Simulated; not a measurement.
# The gap of Ta3N5 (Cmcm): a ladder of methods and an error budget

The study climbs from cheap functionals to G0W0 on Ta3N5 (Cmcm) and then asks what each convergence step is worth.

Main program and level: unnamed code; density functionals, hybrids, G0W0, plane waves, PAW.

### 1. The starting structure

It takes space group Cmcm (No. 63, orthorhombic). Conventional cell: a = 3.886 Å, b = 10.212 Å, c = 10.262 Å, α = 90.00°, β = 90.00°, γ = 90.00°. Ta has 6 N at 2.04 to 2.14 Å nearest. Nearest to Ta lie 6 N at 1.96 to 2.24 Å. Nearest to N lie 4 Ta at 2.06 to 2.22 Å. Nearest to N lie 3 Ta at 1.96 to 2.04 Å. Nearest to N lie 4 Ta at 2.03 to 2.24 Å. Farther neighbours and most contacts between anions are not listed.

As a file:

```cif
data_structure
_symmetry_space_group_name_H-M 'Cmcm'
_symmetry_Int_Tables_number 63
_cell_length_a 3.8862
_cell_length_b 10.2118
_cell_length_c 10.2624
_cell_angle_alpha 90.000
_cell_angle_beta 90.000
_cell_angle_gamma 90.000
_cell_volume 407.26
loop_
_atom_site_label
_atom_site_type_symbol
_atom_site_symmetry_multiplicity
_atom_site_Wyckoff_symbol
_atom_site_fract_x
_atom_site_fract_y
_atom_site_fract_z
_atom_site_occupancy
Ta1 Ta 4 c 0.00000 0.19710 0.75000 1
Ta2 Ta 8 f 0.00000 0.13455 0.05906 1
N1 N 4 c 0.50000 0.26322 0.75000 1
N2 N 8 f 0.00000 0.04701 0.61949 1
N3 N 8 f 0.00000 0.30862 0.57378 1
```

The cell and positions come from the Crystallography Open Database and are kept as given unless a step says otherwise. Spin-orbit coupling is left out unless a step names it. The default PAW set here is soft_2. Its files were made with PBE.

### 2. PBE bands

The cheap functional maps the bands first; the places of the edges decide which points the dearer methods must see.

This step: DFT, PBE, plane waves, PAW.

input.yaml reads:

```yaml
crystal:
  lattice:
    - [1.9431, -5.1059, 0.0]
    - [1.9431, 5.1059, 0.0]
    - [0.0, 0.0, 10.2624]
  atoms:
    - { symbol: Ta, position: [0.8029, 0.1971, 0.25] }
    - { symbol: Ta, position: [0.1971, 0.8029, 0.75] }
    - { symbol: Ta, position: [0.86545, 0.13455, 0.55906] }
    - { symbol: Ta, position: [0.13455, 0.86545, 0.05906] }
    - { symbol: Ta, position: [0.13455, 0.86545, 0.44094] }
    - { symbol: Ta, position: [0.86545, 0.13455, 0.94094] }
    - { symbol: "N", position: [0.23678, 0.76322, 0.25] }
    - { symbol: "N", position: [0.76322, 0.23678, 0.75] }
    - { symbol: "N", position: [0.95299, 0.04701, 0.11949] }
    - { symbol: "N", position: [0.04701, 0.95299, 0.61949] }
    - { symbol: "N", position: [0.04701, 0.95299, 0.88051] }
    - { symbol: "N", position: [0.95299, 0.04701, 0.38051] }
    - { symbol: "N", position: [0.69138, 0.30862, 0.07378] }
    - { symbol: "N", position: [0.30862, 0.69138, 0.57378] }
    - { symbol: "N", position: [0.30862, 0.69138, 0.92622] }
    - { symbol: "N", position: [0.69138, 0.30862, 0.42622] }
kpoints:
  mp_grid: { grid: [6, 6, 2] }
  band_path:
    path:
      - [[0.0, 0.0, 0.0], [-0.5, 0.5, 0.0], [-0.2862064298043, 0.7137935701957, 0.0]]
      - [[0.2862064298043, 0.2862064298043, 0.0], [0.0, 0.0, 0.0], [0.0, 0.0, 0.5], [0.2862064298043, 0.2862064298043, 0.5]]
      - [[-0.2862064298043, 0.7137935701957, 0.5], [-0.5, 0.5, 0.5], [-0.5, 0.5, 0.0]]
      - [[0.0, 0.0, 0.0], [-3.93196050982e-18, 0.5, 0.0], [-3.93196050982e-18, 0.5, 0.5], [0.0, 0.0, 0.5], [-0.5, 0.5, 0.5]]
    npoints: 10
hamiltonian:
  xc: pbe
scf:
  occupations: { method: fermi_dirac, width: 0.02 }
  n_extra_bands: 9
output:
  forces: true
  stress: true
  eigenvalues: true
  write_density: true
  write_potential: true
  elf: true
  volumetric_format: npy
```

Run with:

```
$ dft run input.yaml --threads 3 --pin off --max-ram 64512MiB --backend cuda --events-out ev --progress --plain --runs-dir out --devices 1 --max-vram 24GiB  # rebuilt from the run's record
```

Numbers of over 12 decimals in the logs are rounded to 6 here.

Output:

```text
scf.n_extra_bands = 9 over 64 filled bands (N_el = 128.0): the run solves 73 bands
GPUs: using 1 of 1 available (devices: 1).
Engine: dft, x86_64-unknown-linux-gnu
Pseudopotentials: kind: paw
Pseudopotential: Ta, paw, valence charge 13, recommended cutoff 420 eV (normal), Ta.paw
Pseudopotential: N, paw, valence charge 5, recommended cutoff 420 eV (normal), N.paw
Functional definition: PBE
  parameter kappa = 0.804
  parameter beta = 0.066725
  exchange = pbe_x(kappa = kappa, mu = beta*pi^2/3)
  correlation = pbe_c(beta = beta)
device memory: the entry about to start is reckoned to put 4.9 GiB on a device that reports 76.8 GiB free (of which the cap on the GPU budget leaves the run 24.0 GiB)
GPU FFT provider: cuFFT
GPU libraries: cuBLAS 13.8.2, cuFFT 12.4.0, cuSOLVER 12.3.4
Crystal: 16 atoms, lattice volume = 203.632 Å³
Basis set: ecut = 420 eV, 3985 PW (Γ), exchange–correlation on 80×80×144 points (8 copies of the dense FFT grid, shifted against one another)
Bands: 73, of which v1, the nominal top of the filled ones, is band 64 counted from 1 (63 counted from 0)
Symmetry: 8 space group operations
Space group: Cmcm (ITA 63), of the structure as read, at distance tolerance 5.9e-5 Å
k-points: 26 of 72
Non-local potential: Ta, projectors of the file, l = 0: 3, l = 1: 2, l = 2: 2, l = 3: 1
Non-local potential: N, projectors of the file, l = 0: 2, l = 1: 2, l = 2: 1
PAW form: soft (Blöchl's): semilocal exchange-correlation on the pseudo side does not see the compensation charge
PAW one-centre angular grid: Ta, 590 points (default); XC on 64 Gauss nodes
PAW one-centre angular grid: N, 110 points (default); XC on 64 Gauss nodes
Initial density: superposition of atomic densities (neutral atoms: chi_scale 0, normalization atom), corrected by the library's trained network
Initial wavefunctions: pseudopotential atomic-orbital guess
GPU buffer pool allocated for 115200 grid points (all kernels)
GPU transforms: local potential and band sums: pruned to the plane-wave sphere, on 40×40×72
Functional: x = pbe(κ = 0.804, μ = 0.219515), c = pbe(β = 0.066725)
SCF iter   1: F=—  HF=-63450.188673 eV  |F-HF|=—  |Δ(HF+E_count)|=         —  Δρ=7.33e-3  dr2=9.53e-2  ethr=1.77e-3  ⟨swp⟩=7.9  Hψ=7810  notcnv=0
preconditioner: auto → Resta (q_TF=auto, 2.525 Å⁻¹)  ε∞=8.1  [insulator: Δε(μ)=1.334 eV  Ē_g=8.735 eV  σ=0.020 eV  W_gap=1.00  n_scr=56 (ndim 8)  ℏωp=23.3 eV  f_vac=0.062  D(μ)=0.00/eV (n_scr^D=0)  ε∞_Penn≈8.1]
SCF iter   2: F=—  HF=-63450.171082 eV  |F-HF|=—  |Δ(HF+E_count)|=   1.76e-2  Δρ=3.47e-3  dr2=1.12e-2  ethr=7.44e-5  ⟨swp⟩=2.9  Hψ=3412  notcnv=0  defer=26
SCF iter   3: F=—  HF=-63450.171731 eV  |F-HF|=—  |Δ(HF+E_count)|=   6.49e-4  Δρ=1.58e-3  dr2=3.16e-3  ethr=8.76e-6  ⟨swp⟩=2.4  Hψ=2841  notcnv=0  defer=26
SCF iter   4: F=—  HF=-63450.171598 eV  |F-HF|=—  |Δ(HF+E_count)|=   1.33e-4  Δρ=2.45e-4  dr2=1.11e-4  ethr=2.47e-6  ⟨swp⟩=2.1  Hψ=2931  notcnv=0  defer=26
SCF iter   5: F=—  HF=-63450.171638 eV  |F-HF|=—  |Δ(HF+E_count)|=   3.97e-5  Δρ=1.34e-4  dr2=5.36e-5  ethr=8.65e-8  ⟨swp⟩=2.0  Hψ=2912  notcnv=0  defer=26
SCF iter   6: F=—  HF=-63450.172003 eV  |F-HF|=—  |Δ(HF+E_count)|=   3.65e-4  Δρ=3.85e-5  dr2=3.85e-6  ethr=4.18e-8  ⟨swp⟩=2.0  Hψ=2888  notcnv=0  defer=26
SCF iter   7: F=—  HF=-63450.172005 eV  |F-HF|=—  |Δ(HF+E_count)|=   2.43e-6  Δρ=1.13e-5  dr2=2.90e-7  ethr=3.01e-9  ⟨swp⟩=2.0  Hψ=2892  notcnv=0  defer=26
SCF iter   8: F=-63450.172006 eV  HF=-63450.172006 eV  |F-HF|=3.31e-8  |Δ(HF+E_count)|=   4.23e-7  Δρ=2.66e-6  dr2=2.42e-8  ethr=7.81e-11  ⟨swp⟩=16.3  Hψ=15632  notcnv=0
SCF 1 converged in 8 iterations: F = -63450.172006 eV  dr2 = 2.42e-8
[...]
device memory: the entry about to start is reckoned to put 4.7 GiB on a device that reports 73.8 GiB free (of which the cap on the GPU budget leaves the run 24.0 GiB)
NSCF: frozen V_eff on 114 k-points
SCF converged after 8 iterations
Free energy (F): -63450.172006 eV
Harris-Foulkes:  -63450.172006 eV  (|F-HF|=3.31e-8)
Internal energy: -63450.172006 eV  (E = F + TS)
E sigma→0 (E₀):  -63450.172006 eV
Fermi energy:    12.590168 eV
--- Per-component energies (eV) ---
  E_band       = -990.958748
  E_kinetic    = 3498.283872
  E_local      = -7472.646107  (includes V_loc(G=0)·N_el)
  E_nonlocal   = 543.951477
  E_hartree    = 2648.556021
  E_xc         = -1911.623534
  E_vxc        = -1987.488823  (∫ρ·V_xc dr)
  E_paw        = -51653.256980  (= ΣΔE_a)
  E_vpaw       = -870.177458  (= ΣTr[D̂ρ^β])
  E_aug_tail   = 0.001783  (compensation charges beyond the density's cutoff)
  E_ewald      = -9103.438537
  E_smearing   = -0.000000  (= −TS)
  E_closure    = 0.000000  (closes the sum)
  Σ components = -63450.172006   (vs F -63450.172006, Δ=0.00e0)
--- Forces (eV/Å), atoms counted from 1 ---
  atom   1  Ta    -0.00000000     0.09709237    -0.00000000
  atom   2  Ta     0.00000000    -0.09709237     0.00000000
  atom   3  Ta     0.00000000    -0.12345533     0.12590108
  atom   4  Ta    -0.00000000     0.12345533     0.12590108
  atom   5  Ta    -0.00000000     0.12345533    -0.12590108
  atom   6  Ta     0.00000000    -0.12345533    -0.12590108
  atom   7  N     -0.00000000    -0.03161957     0.00000000
  atom   8  N      0.00000000     0.03161957     0.00000000
  atom   9  N     -0.00000000    -0.14685571     0.04798513
  atom  10  N      0.00000000     0.14685571     0.04798513
  atom  11  N      0.00000000     0.14685571    -0.04798513
  atom  12  N     -0.00000000    -0.14685571    -0.04798513
  atom  13  N     -0.00000000     0.09609501    -0.07697255
  atom  14  N      0.00000000    -0.09609501    -0.07697255
  atom  15  N      0.00000000    -0.09609501     0.07697255
  atom  16  N     -0.00000000     0.09609501     0.07697255
  max |Σ_I F_I| component: 8.33e-17 eV/Å
--- Stress (GPa, compression-positive) ---
        4.602414      -0.000000      -0.000000
       -0.000000       5.653731       0.000000
       -0.000000       0.000000       5.759655
  P = ⅓ Tr σ = 5.3386 GPa (53.386 kbar)
--- Band table (eV; the first three rows and the last of 26) ---
  k-point 0: bands = [... 60 lower, 11.1409, 11.4464, 11.6748, 11.9435, 13.4484, 13.7584, 14.1471, 14.4595, ... 5 higher]
  k-point 1: bands = [... 60 lower, 11.2443, 11.2443, 11.4149, 11.4149, 13.6313, 13.6313, 14.5226, 14.5226, ... 5 higher]
  k-point 2: bands = [... 60 lower, 11.0672, 11.2814, 11.3669, 11.8445, 14.0272, 14.1670, 14.3321, 14.7229, ... 5 higher]
  k-point 25: bands = [... 60 lower, 10.7783, 10.7783, 11.3658, 11.3658, 13.5790, 13.5790, 14.7005, 14.7005, ... 5 higher]
```

Run time: 14 s. Hardware: 1 × NVIDIA H100 80GB HBM3 (shared by 3 runs) with 3 threads of AMD EPYC 7R13 (Zen 3), shared host; peak memory 1.1 GiB.

Reading the cycles: dr2 is the Hartree energy of the density residual (eV), the measure of convergence; HF is the Harris–Foulkes estimate of the energy, which meets the free energy F at convergence.

This step gave:

```yaml
pressure: 5.339 GPa
filled_bands: 64
gap: 1.212 eV
valence_top_at: k = (0.143, 0.143, 0.000)
conduction_bottom_at: Y
least_direct_gap: 1.479 eV
```

The gap is indirect, with the least direct gap 0.27 eV higher. The pressure of 5 GPa says that this functional would expand the cell; it is kept.

Electronic bands along the path, in eV, zero at the top of the highest nominally filled band:

```tsv
point	band 61	band 62	band 63	band 64	band 65	band 66	band 67	band 68
Γ	-0.86	-0.55	-0.32	-0.06	1.45	1.76	2.15	2.46
halfway	-1.09	-0.73	-0.57	-0.15	1.33	2.06	2.35	2.38
Y	-1.00	-0.97	-0.83	-0.35	1.21	1.87	2.35	2.96
halfway	-0.87	-0.81	-0.77	-0.65	2.34	2.54	2.56	2.67
C0	-1.48	-1.15	-0.90	-0.52	1.87	2.33	2.35	2.76
jump to Σ0	-1.48	-1.15	-0.90	-0.52	1.87	2.33	2.35	2.76
halfway	-0.97	-0.73	-0.67	0.00	1.80	2.48	2.55	2.97
Γ	-0.86	-0.55	-0.32	-0.06	1.45	1.76	2.15	2.46
halfway	-0.75	-0.61	-0.41	-0.38	1.51	1.73	2.28	2.50
Z	-0.76	-0.76	-0.58	-0.58	1.63	1.63	2.52	2.52
halfway	-0.93	-0.93	-0.47	-0.47	2.33	2.33	2.90	2.90
A0	-1.21	-1.21	-1.03	-1.03	2.38	2.38	2.75	2.75
jump to E0	-1.21	-1.21	-1.03	-1.03	2.38	2.38	2.75	2.75
halfway	-0.98	-0.98	-0.64	-0.64	2.54	2.54	2.61	2.61
T	-1.22	-1.22	-0.63	-0.63	1.58	1.58	2.70	2.70
halfway	-1.21	-1.11	-0.73	-0.47	1.33	1.79	2.47	2.91
Y	-1.00	-0.97	-0.83	-0.35	1.21	1.87	2.35	2.96
jump to Γ	-0.86	-0.55	-0.32	-0.06	1.45	1.76	2.15	2.46
halfway	-0.94	-0.80	-0.65	-0.14	1.97	2.55	2.70	2.90
S	-1.11	-1.08	-0.62	-0.42	1.77	1.82	2.65	2.94
halfway	-0.96	-0.90	-0.62	-0.46	1.88	1.90	2.69	2.79
R	-0.79	-0.79	-0.56	-0.56	1.98	1.98	2.71	2.71
halfway	-0.98	-0.98	-0.45	-0.45	2.42	2.42	2.69	2.69
Z	-0.76	-0.76	-0.58	-0.58	1.63	1.63	2.52	2.52
halfway	-0.86	-0.86	-0.72	-0.72	1.66	1.66	2.71	2.71
T	-1.22	-1.22	-0.63	-0.63	1.58	1.58	2.70	2.70
```

Valence density in the bc plane of the conventional cell at fractional x = 0.000, with atoms of Ta and N within 0.2 Å of it. It is the smooth field of the valence electrons, not physical close to the nuclei.

Ten even steps from '0' (0.0 e/Å³) to '9' (4.4 e/Å³), each cell a mean:
```
11222112453100000000001599831
35420013785100000000001698942
68731012563100000000000378522
46521111111000000000001111101
12224774100000000000134210000
00028998200000000000268520000
00127997100000000000257510000
23323442100000000000012110001
68631011331000000000000133212
67620013774100000000000499732
23211013774100000000001698941
01244211331000000001111489620
11699820000000000014531112211
22799930000000000037852001354
42478510000000000025641001588
31011111000000000001111111466
00000234200000000000026763121
00001377410000000000059895100
00001366310000000000049994100
10000122100000000000114532233
41133210000000000012321101577
42599720000000000026751001477
12798930000000000026751001233
01488621110000000012321134311
```
Columns run along b (10.2 Å), rows up along c (10.3 Å), edges of the conventional cell, whose origin can differ from the input's. Atoms in or near the plane, at fractional coordinates: Ta at (0.20, 0.75), Ta at (0.80, 0.25), Ta at (0.13, 0.06), Ta at (0.87, 0.56), Ta at (0.87, 0.94), Ta at (0.13, 0.44), N at (0.76, 0.75), N at (0.24, 0.25), N at (0.05, 0.62), N at (0.95, 0.12), N at (0.95, 0.38), N at (0.05, 0.88), N at (0.31, 0.57), N at (0.69, 0.07) and more.

ELF in the bc plane of the conventional cell at fractional x = 0.000, with atoms of Ta and N within 0.2 Å of it. It is the smooth field of the valence electrons, not physical close to the nuclei.

Ten even steps from '_' (0.00) to '@' (0.81), each cell a mean:
```
++**++====--==%%%%%%@@%%++..______::==****==--####++##==::
@@%%%%##--::**@@==--%%@@**..__________......--%%++--**++++
%%--**@@++::++@@%%##@@%%++..____________....::++%%%%##++%%
@@##%%%%------++##%%%%**--____________::++****====--::==@@
%%@@##++**##%%**------::____________::**@@@@@@@@##--..::**
::::::==##--==%%++..______________..==%%@@**--##@@**::__..
==++====##++**%%==....______________--##@@##++%%@@++....::
@@@@@@**==****++==++++==..__________..++%%@@@@##++::..--%%
%%==##%%==::--**%%@@@@##--____________..--==--==++**====@@
%%==##@@++::**@@**++%%@@++..________________::####**##++##
%%%%%%++--::**@@++==%%@@++..________::----..--%%++::**++==
----==****++--##@@@@@@##==______..--**%%%%**--**%%####==::
==--****++%%++--++**++--..______--##@@%%%%@@**----====++**
##==##==--%%**........__________--%%@@++--##%%==::++%%%%%%
@@**++%%%%##--....______________--##@@%%##@@##----##%%--==
@@**::--====++****==..__________..==##%%%%**==----**@@####
##==..::++%%@@@@@@##==..__________..----::==##%%##++**%%%%
..__..==%%@@++==%%@@**::________________::##**::****::::::
--....--%%@@****@@%%++..____________....::####++##**--++==
@@**....--**%%@@%%**--____________::++++====****++==%%@@@@
@@**--++**==--====::____________::**%%@@@@%%++::::##%%++**
@@++**##**%%==..________________--##@@**==%%%%==--##%%++**
**==##==--%%**..::--::..________--%%@@**==%%%%--::==##%%%%
--::**####%%====##%%##++::______::**@@@@@@%%++==****++--==
```
Columns run along b (10.2 Å), rows up along c (10.3 Å), edges of the conventional cell, whose origin can differ from the input's. Atoms in or near the plane, at fractional coordinates: Ta at (0.20, 0.75), Ta at (0.80, 0.25), Ta at (0.13, 0.06), Ta at (0.87, 0.56), Ta at (0.87, 0.94), Ta at (0.13, 0.44), N at (0.76, 0.75), N at (0.24, 0.25), N at (0.05, 0.62), N at (0.95, 0.12), N at (0.95, 0.38), N at (0.05, 0.88), N at (0.31, 0.57), N at (0.69, 0.07) and more.

### 3. LDA

Another semilocal functional, at almost no cost, to see the spread among them.

This step: DFT, LDA, plane waves, PAW.

Changes to input.yaml since step 2:

```diff
@@ -26,11 +26,17 @@
     path:
-      - [[0.0, 0.0, 0.0], [-0.5, 0.5, 0.0], [-0.2862064298043, 0.7137935701957, 0.0]]
-      - [[0.2862064298043, 0.2862064298043, 0.0], [0.0, 0.0, 0.0], [0.0, 0.0, 0.5], [0.2862064298043, 0.2862064298043, 0.5]]
-      - [[-0.2862064298043, 0.7137935701957, 0.5], [-0.5, 0.5, 0.5], [-0.5, 0.5, 0.0]]
-      - [[0.0, 0.0, 0.0], [-3.93196050982e-18, 0.5, 0.0], [-3.93196050982e-18, 0.5, 0.5], [0.0, 0.0, 0.5], [-0.5, 0.5, 0.5]]
-    npoints: 10
+      - [0.0, 0.0, 0.0]
+      - [-0.5, 0.5, 0.0]
+      - [-0.2862064298, 0.7137935702, 0.0]
+      - [0.2862064298, 0.2862064298, 0.0]
+      - [0.0, 0.0, 0.5]
+      - [0.2862064298, 0.2862064298, 0.5]
+      - [-0.2862064298, 0.7137935702, 0.5]
+      - [-0.5, 0.5, 0.5]
+      - [0.1431032149, 0.1431032149, 0.0]
+      - [-0.25, 0.25, 0.0]
+    npoints: 1
 hamiltonian:
-  xc: pbe
+  xc: lda
 scf:
-  occupations: { method: fermi_dirac, width: 0.02 }
+  occupations: { method: fixed }
   n_extra_bands: 9
@@ -40,5 +46 @@
   eigenvalues: true
-  write_density: true
-  write_potential: true
-  elf: true
-  volumetric_format: npy
```

Output:

```text
[...]
GPUs: using 1 of 1 available (devices: 1).
[...]
GPU FFT provider: cuFFT
GPU libraries: cuBLAS 13.8.2, cuFFT 12.4.0, cuSOLVER 12.3.4
Crystal: 16 atoms, lattice volume = 203.632 Å³
Basis set: ecut = 420 eV, 3985 PW (Γ)
Bands: 73, of which v1, the nominal top of the filled ones, is band 64 counted from 1 (63 counted from 0)
Symmetry: 8 space group operations
[...]
k-point 0: bands = [... 60 lower, 10.7773, 11.0958, 11.3161, 11.5795, 12.9721, 13.2894, 13.6745, 13.9782, ... 5 higher]
  k-point 1: bands = [... 60 lower, 10.8898, 10.8898, 11.0523, 11.0523, 13.1615, 13.1615, 14.0517, 14.0517, ... 5 higher]
  k-point 2: bands = [... 60 lower, 10.7019, 10.9157, 10.9995, 11.4827, 13.5549, 13.7040, 13.8714, 14.2504, ... 5 higher]
  k-point 25: bands = [... 60 lower, 10.4123, 10.4123, 11.0147, 11.0147, 13.1072, 13.1072, 14.2469, 14.2469, ... 5 higher]
[key lines of the parts left out:]
SCF converged after 10 iterations
Free energy (F): -61852.858523 eV
Fermi energy:    11.591195 eV
P = ⅓ Tr σ = -6.0288 GPa (-60.288 kbar)
```

Run time: 3 s. Hardware: 1 × NVIDIA H100 80GB HBM3 (shared by 3 runs) with 3 threads; peak memory 0.96 GiB.

This step gave:

```yaml
pressure: -6.029 GPa
gap: 1.087 eV
valence_top_at: k = (0.143, 0.143, 0.000)
conduction_bottom_at: Y
least_direct_gap: 1.364 eV
```

The gap stands −0.12 eV against PBE.

### 4. PBE+SOC

Spin-orbit coupling can split or shift the edges; a non-collinear run measures by how much.

This step: DFT, PBE with spin-orbit coupling, plane waves, PAW.

Changes to input.yaml since step 3:

```diff
@@ -38,6 +38,9 @@
 hamiltonian:
-  xc: lda
+  xc: pbe
 scf:
-  occupations: { method: fixed }
-  n_extra_bands: 9
+  occupations: { method: fermi_dirac, width: 0.02 }
+  n_extra_bands: 18
+magnetization:
+  noncollinear: true
+  spin_orbit: true
 output:
```

Output:

```text
[...]
GPUs: using 1 of 1 available (devices: 1).
[...]
non-collinear run that drives no moment, with spin-orbit: no starting moment large enough to seed its density (crystal.atoms[].spin), no starting occupations that ask for one, no magnetisation constraint and no magnetic field, so the semilocal B_xc is pinned to zero
[...]
k-point 1: bands = [... 124 lower, 11.4368, 11.4368, 11.4368, 11.4368, 13.6254, 13.6254, 13.6254, 13.6254, ... 14 higher]
  k-point 2: bands = [... 124 lower, 11.3712, 11.3712, 11.8464, 11.8464, 14.0155, 14.0155, 14.1496, 14.1496, ... 14 higher]
  k-point 25: bands = [... 124 lower, 11.3640, 11.3640, 11.3640, 11.3640, 13.5796, 13.5796, 13.5796, 13.5796, ... 14 higher]
[key lines of the parts left out:]
SCF converged after 12 iterations
Magnetization: |M| = 0.0000 μB,  M = (+0.0000, +0.0000, +0.0000) μB
Free energy (F): -63585.463360 eV
Fermi energy:    12.597091 eV
P = ⅓ Tr σ = 4.9781 GPa (49.781 kbar)
```

Elapsed: 9.8 s, on 1 × NVIDIA H100 80GB HBM3 (shared by 3 runs) with 3 threads; peak memory 1.2 GiB.

This step gave:

```
pressure             : 4.978 GPa
gap                  : 1.224 eV
valence top at       : k = (0.143, 0.143, 0.000)
conduction bottom at : Y
least direct gap     : 1.473 eV
```

The gap stands +0.01 eV against PBE.

[end of part 1 of 3]

[Paths, hosts, dates, memory and timing lines, banners, echoed tables and standing remarks are left out of the program output.]

[Logs are printed without paths, hosts, clocks, repeated set-up lines and the standing remarks that a program may print on its own settings, such as how far it seeks lower states.]

[Runs of the session that timed out or met a known fault of the program may be left out.]

[Cells called generated may have been cut or substituted from an entry of the Crystallography Open Database or the Materials Project.]

[Hosts, paths, dates, database ids (printed as entryN), source tags and the programs' standing remarks are cut or masked in the printed files.]
